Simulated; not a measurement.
# Preparing YF3 (Pnma) as a host crystal, part 2 of 2

Aim: the runs on the perfect crystal YF3 (Pnma) that a defect calculation needs first.

Plane-wave PAW DFT, PBEsol; relaxation of the host's cell and atoms (the session's first sound run).

So far: Set-up; Host cell relaxation. The relaxed cell has a, b, c = 6.331, 6.839, 4.369 Å (conventional setting).

### Step 3. Dielectric tensors of the host

The response to a uniform electric field gives the electronic dielectric tensor.

This step: plane-wave PAW DFPT, PBEsol; dielectric tensors, Born charges and zone-centre modes of the host.

Contents of eps/input.yaml:

```yaml
crystal:
  lattice:
    - [6.3310359897, 0.0, 0.0]
    - [0.0, 6.8393615704, 0.0]
    - [0.0, 0.0, 4.3690308308]
  atoms:
    - { symbol: "Y", position: [0.6309010462, 0.75, 0.9386548441] }
    - { symbol: "Y", position: [0.8690989538, 0.25, 0.4386548441] }
    - { symbol: "Y", position: [0.1309010462, 0.75, 0.5613451559] }
    - { symbol: "Y", position: [0.3690989538, 0.25, 0.0613451559] }
    - { symbol: F, position: [0.1650592341, 0.4368575042, 0.378009194] }
    - { symbol: F, position: [0.3349407659, 0.5631424958, 0.878009194] }
    - { symbol: F, position: [0.6650592341, 0.0631424958, 0.121990806] }
    - { symbol: F, position: [0.8349407659, 0.9368575042, 0.621990806] }
    - { symbol: F, position: [0.5231044391, 0.25, 0.5894512911] }
    - { symbol: F, position: [0.9768955609, 0.75, 0.0894512911] }
    - { symbol: F, position: [0.0231044391, 0.25, 0.9105487089] }
    - { symbol: F, position: [0.4768955609, 0.75, 0.4105487089] }
    - { symbol: F, position: [0.1650592341, 0.0631424958, 0.378009194] }
    - { symbol: F, position: [0.3349407659, 0.9368575042, 0.878009194] }
    - { symbol: F, position: [0.6650592341, 0.4368575042, 0.121990806] }
    - { symbol: F, position: [0.8349407659, 0.5631424958, 0.621990806] }
basis:
  ecutwfc: 420
hamiltonian:
  xc: pbesol
kpoints:
  mp_grid: { grid: [4, 4, 6] }
scf:
  occupations: { method: fixed }
  max_iter: 100
phonons:
  method: dfpt
  dielectric: true
  rigid_motions: translations
```

On the command line:

```console
$ dft run input.yaml --threads 4 --pin off --max-ram 6594MiB --backend cpu --events-out ev --progress --plain --runs-dir out
```

Numbers of over 12 decimals in the logs are rounded to 6 here.

The program printed:

```text
[...]
Crystal: 16 atoms, lattice volume = 189.180 Å³
Basis set: ecut = 420 eV, 3709 PW (Γ), exchange–correlation on 96×96×60 points (8 copies of the dense FFT grid, shifted against one another)
Bands: 80, of which v1, the nominal top of the filled ones, is band 64 counted from 1 (63 counted from 0)
Symmetry: 8 space group operations
k-points: 52 of 96 (irreducible under 1 space group operation, time reversal used)
[...]
SCF iter   1: F=—  HF=-24818.649155 eV  |F-HF|=—  |Δ(HF+E_count)|=         —  Δρ=1.74e-2  dr2=3.59e-1  ethr=1.77e-3  ⟨swp⟩=4.9  Hψ=13458  notcnv=0  defer=709
[...]
SCF iter   9: F=-24818.551101 eV  HF=-24818.551101 eV  |F-HF|=7.28e-12  |Δ(HF+E_count)|=  5.82e-10  Δρ=9.13e-8  dr2=1.64e-11  ethr=1.00e-12  ⟨swp⟩=12.8  Hψ=24986  notcnv=0
SCF 1 converged in 9 iterations: F = -24818.551101 eV  dr2 = 1.64e-11
[...]
DFPT response loops at Γ: preconditioner auto → none (the input reference at scf.mixing.eps_inf says where Resta's filter doesn't serve); β = 0.50; Broyden in place of MSR1
SCF converged after 9 iterations
Free energy (F): -24818.551101 eV
[...]
Internal energy: -24818.551101 eV  (E = F + TS)
E sigma→0 (E₀):  -24818.551101 eV
Fermi energy:    5.553387 eV
[...]
--- Band table (eV; the first three rows and the last of 52) ---
[...]
[... further k-points left out ...]
--- Phonons (Γ-DFPT): 9 representative perturbations + reference, on 52 of 96 k-points (Σ response iterations 35) ---
  k mesh reduced under 1 symmetry operation, with k and −k counted as one. Each operation leaves every solved perturbation unchanged. A smaller set is not considered because the run solves the response to a homogeneous field
  ASR residual: 4.131e-5 → 0.000e0 eV/Å²; symmetrization residual: 5.627e-6 eV/Å²
  ASR residual per site (eV/Å²): 2.57e-5 2.57e-5 2.57e-5 2.57e-5 2.39e-5 2.39e-5 2.39e-5 2.39e-5 4.13e-5 4.13e-5 4.13e-5 4.13e-5 2.39e-5 2.39e-5 2.39e-5 2.39e-5
  Γ frequencies (cm⁻¹): 0.00 0.00 0.00 117.26 120.22 128.41 135.85 138.36 146.78 162.90 166.19 170.70 186.09 189.35 197.87 210.17 214.70 214.89 221.14 234.85 235.14 248.09 255.61 255.77 263.19 269.22 272.33 283.11 299.47 303.73 313.67 319.56 328.36 332.79 [...]
  ε∞ (high-frequency dielectric tensor):
        2.819643     0.000000     0.000000
        0.000000     2.743885     0.000000
        0.000000     0.000000     2.677595
  ε⁰ (static dielectric tensor: ions relaxed, cell fixed):
       10.035820     0.000000     0.000000
        0.000000     9.914930    -0.000000
        0.000000    -0.000000    15.717413
  ε⁰ − ε∞ (ionic part):
        7.216177     0.000000     0.000000
        0.000000     7.171044    -0.000000
        0.000000    -0.000000    13.039818
  softest optical mode at Γ: 117.26 cm⁻¹; the repairs (sum rule, projections) moved no ω² at Γ by more than (2.15 cm⁻¹)²
  Born effective charges Z* (e; rows j = field, columns β = displacement):
    site 0:
         3.98373   -0.00000   -0.26528
        -0.00000    3.85041   -0.00000
        -0.13243    0.00000    3.64421
    site 1:
         3.98373   -0.00000    0.26528
        -0.00000    3.85041   -0.00000
         0.13243    0.00000    3.64421
    site 2:
         3.98373   -0.00000    0.26528
        -0.00000    3.85041   -0.00000
         0.13243    0.00000    3.64421
    site 3:
         3.98373   -0.00000   -0.26528
        -0.00000    3.85041   -0.00000
        -0.13243    0.00000    3.64421
    site 4:
        -1.26673   -0.02362    0.24894
        -0.01950   -1.56114   -0.32965
         0.27865   -0.33445   -1.00958
    site 5:
        -1.26673   -0.02362   -0.24894
        -0.01950   -1.56114    0.32965
        -0.27865    0.33445   -1.00958
    site 6:
        -1.26673    0.02362   -0.24894
         0.01950   -1.56114   -0.32965
        -0.27865   -0.33445   -1.00958
    site 7:
        -1.26673    0.02362    0.24894
         0.01950   -1.56114    0.32965
         0.27865    0.33445   -1.00958
    site 8:
        -1.45026   -0.00000    0.25771
        -0.00000   -0.72812   -0.00000
         0.27658    0.00000   -1.62504
    site 9:
        -1.45026   -0.00000   -0.25771
        -0.00000   -0.72812   -0.00000
        -0.27658    0.00000   -1.62504
    site 10:
        -1.45026   -0.00000   -0.25771
        -0.00000   -0.72812   -0.00000
        -0.27658    0.00000   -1.62504
    site 11:
        -1.45026   -0.00000    0.25771
        -0.00000   -0.72812   -0.00000
         0.27658    0.00000   -1.62504
    site 12:
        -1.26673    0.02362    0.24894
         0.01950   -1.56114    0.32965
         0.27865    0.33445   -1.00958
    site 13:
        -1.26673    0.02362   -0.24894
         0.01950   -1.56114   -0.32965
        -0.27865   -0.33445   -1.00958
    site 14:
        -1.26673   -0.02362   -0.24894
        -0.01950   -1.56114    0.32965
        -0.27865    0.33445   -1.00958
    site 15:
        -1.26673   -0.02362    0.24894
        -0.01950   -1.56114   -0.32965
         0.27865   -0.33445   -1.00958
  Z* charge neutrality: 1.637e-5 e pre-enforcement
  k-mesh period / interband length: 25.3 Å / 0.87 Å = 28.95 at k = (0.0000, 0.0000, 0.0000), direct gap 7.951 eV — 14 or more, which is no proof of convergence
  optical modes at Γ without the LO–TO term, one row a degenerate level:
      ω (cm⁻¹)  modes    IR ((D/Å)²/amu)
        117.26      1             0.0000
        120.22      1             0.0000
        128.41      1            13.8605
        135.85      1             0.0000
        138.36      1             0.0000
        146.78      1             0.0000
        162.90      1             0.0000
        166.19      1             0.0000
        170.70      1             0.0158
        186.09      1             0.0000
        189.35      1             0.0000
        197.87      1             0.0000
        210.17      1            18.0229
        214.70      1             0.0000
        214.89      1             0.0000
        221.14      1             5.7567
        234.85      1             0.0000
        235.14      1             0.7161
        248.09      1            26.5174
        255.61      1            14.4281
        255.77      1             0.0000
        263.19      1             0.0000
        269.22      1             0.0000
        272.33      1             0.0933
        283.11      1             0.0000
        299.47      1             7.6118
        303.73      1             0.0000
        313.67      1             5.0732
        319.56      1             8.6266
        328.36      1             0.0000
        332.79      1             0.0000
        334.87      1             0.0000
        336.53      1             0.0000
        354.33      1            16.3494
        356.52      1             0.0000
        359.89      1             0.0000
        360.98      1             0.0000
        379.61      1             0.0000
        381.62      1             5.4146
        392.86      1             0.1069
        404.74      1             0.0000
        429.20      1             1.6293
        429.33      1             0.0000
        475.96      1             0.5033
        502.67      1             0.0000
  optical modes at Γ + LO–TO along q̂ = [1.0000, 0.0000, 0.0000]:
      ω (cm⁻¹)  modes    IR ((D/Å)²/amu)
        117.26      1             0.0000
        120.22      1             0.0000
        128.41      1            13.8605
        135.85      1             0.0000
        138.36      1             0.0000
        146.78      1             0.0000
        162.90      1             0.0000
        166.19      1             0.0000
        170.73      1             0.0004
        186.09      1             0.0000
        189.35      1             0.0000
        197.87      1             0.0000
        210.17      1            18.0229
        214.70      1             0.0000
        214.89      1             0.0000
        225.58      1             0.0368
        234.85      1             0.0000
        235.14      1             0.7161
        255.61      1            14.4281
        255.77      1             0.0000
        263.19      1             0.0000
        269.22      1             0.0000
        272.33      1             0.0933
        283.11      1             0.0000
        299.47      1             7.6118
        301.63      1             0.4878
        303.73      1             0.0000
        319.56      1             8.6266
        328.36      1             0.0000
        332.79      1             0.0000
        334.87      1             0.0000
        336.53      1             0.0000
        354.33      1            16.3494
        356.52      1             0.0000
        359.89      1             0.0000
        360.98      1             0.0000
        361.25      1             1.7833
        379.61      1             0.0000
        392.86      1             0.1069
        404.74      1             0.0000
        429.20      1             1.6293
        429.33      1             0.0000
        468.10      1             5.3224
        502.67      1             0.0000
        512.41      1            35.6501
  optical modes at Γ + LO–TO along q̂ = [0.0000, 1.0000, 0.0000]:
      ω (cm⁻¹)  modes    IR ((D/Å)²/amu)
        117.26      1             0.0000
        120.22      1             0.0000
        128.41      1            13.8605
        135.85      1             0.0000
        138.36      1             0.0000
        146.78      1             0.0000
        162.90      1             0.0000
        166.19      1             0.0000
        170.70      1             0.0158
        186.09      1             0.0000
        189.35      1             0.0000
        197.87      1             0.0000
        214.70      1             0.0000
        214.89      1             0.0000
        221.14      1             5.7567
        233.67      1             0.0353
        234.85      1             0.0000
        248.09      1            26.5174
        255.61      1            14.4281
        255.77      1             0.0000
        258.60      1             0.9923
        263.19      1             0.0000
        269.22      1             0.0000
        272.33      1             0.0933
        283.11      1             0.0000
        303.73      1             0.0000
        313.67      1             5.0732
        319.51      1             0.6978
        319.56      1             8.6266
        328.36      1             0.0000
        332.79      1             0.0000
        334.87      1             0.0000
        336.53      1             0.0000
        356.52      1             0.0000
        359.89      1             0.0000
        360.98      1             0.0000
        379.61      1             0.0000
        381.62      1             5.4146
        392.86      1             0.1069
        404.74      1             0.0000
        429.20      1             1.6293
        429.33      1             0.0000
        475.96      1             0.5033
        502.67      1             0.0000
        516.32      1            40.9748
  optical modes at Γ + LO–TO along q̂ = [0.0000, 0.0000, 1.0000]:
      ω (cm⁻¹)  modes    IR ((D/Å)²/amu)
        117.26      1             0.0000
        120.22      1             0.0000
        135.85      1             0.0000
        138.36      1             0.0000
        146.78      1             0.0000
        162.90      1             0.0000
        166.19      1             0.0000
        170.70      1             0.0158
        182.37      1             0.8643
        186.09      1             0.0000
        189.35      1             0.0000
        197.87      1             0.0000
        210.17      1            18.0229
        214.70      1             0.0000
        214.89      1             0.0000
        221.14      1             5.7567
        234.85      1             0.0000
        235.14      1             0.7161
        248.09      1            26.5174
        255.77      1             0.0000
        263.19      1             0.0000
        269.22      1             0.0000
        272.20      1             0.0030
        283.11      1             0.0000
        295.97      1             0.7675
        299.47      1             7.6118
        303.73      1             0.0000
        313.67      1             5.0732
        328.36      1             0.0000
        332.79      1             0.0000
        334.87      1             0.0000
        336.53      1             0.0000
        354.33      1            16.3494
        356.52      1             0.0000
        359.89      1             0.0000
        360.98      1             0.0000
        379.61      1             0.0000
        381.62      1             5.4146
        391.91      1             0.2849
        404.74      1             0.0000
        413.35      1             4.2619
        429.33      1             0.0000
        475.96      1             0.5033
        490.31      1            32.5630
        502.67      1             0.0000
```

It took 5.5 min on 4 threads of Intel Xeon Platinum 8375C at 2.90GHz (Ice Lake), shared host; peak memory 3.2 GiB; 20 min of CPU time.

Reading the cycles: dr2 is the Hartree energy of the density residual (eV), the measure of convergence; HF is the Harris–Foulkes estimate of the energy, which meets the free energy F at convergence.

Electronic dielectric tensor:

```
2.82 0.00 0.00
0.00 2.74 0.00
0.00 0.00 2.68
```

Static dielectric tensor:

```
10.04  0.00  0.00
 0.00  9.91  0.00
 0.00  0.00 15.72
```

The principal values of the electronic dielectric tensor are 2.68, 2.74 and 2.82. The principal values of the static dielectric tensor are 9.91, 10.04 and 15.72.

### Step 4. Results

| Quantity | Value |
| --- | --- |
| primitive cell vectors, lengths | 6.331, 6.839, 4.369 Å |
| electronic dielectric constant | principal values (2.68, 2.74, 2.82) |
| static dielectric constant | principal values (9.91, 10.04, 15.72) |
| gap on the k-mesh of the response run (PBEsol) | 7.89 eV |

**Reading.** From the first step to the last the energy fell by 0.013 eV, across changes of basis, and the largest move was 0.017 Å (F9 and 3 other atoms alike). The k-mesh can miss the band edges, so this gap is an upper bound at this level. All at zero temperature.

[Logs are printed without paths, hosts, clocks, repeated set-up lines and the standing remarks that a program may print on its own settings, such as how far it seeks lower states.]

[Hosts, paths, dates, database ids (printed as entryN), source tags and the programs' standing remarks are cut or masked in the printed files.]

[Runs of the host that timed out are not shown.]

[For some hosts the program warned that the k-mesh of the response run may be too coarse for force constants and the static dielectric constant; such warnings are not always shown.]
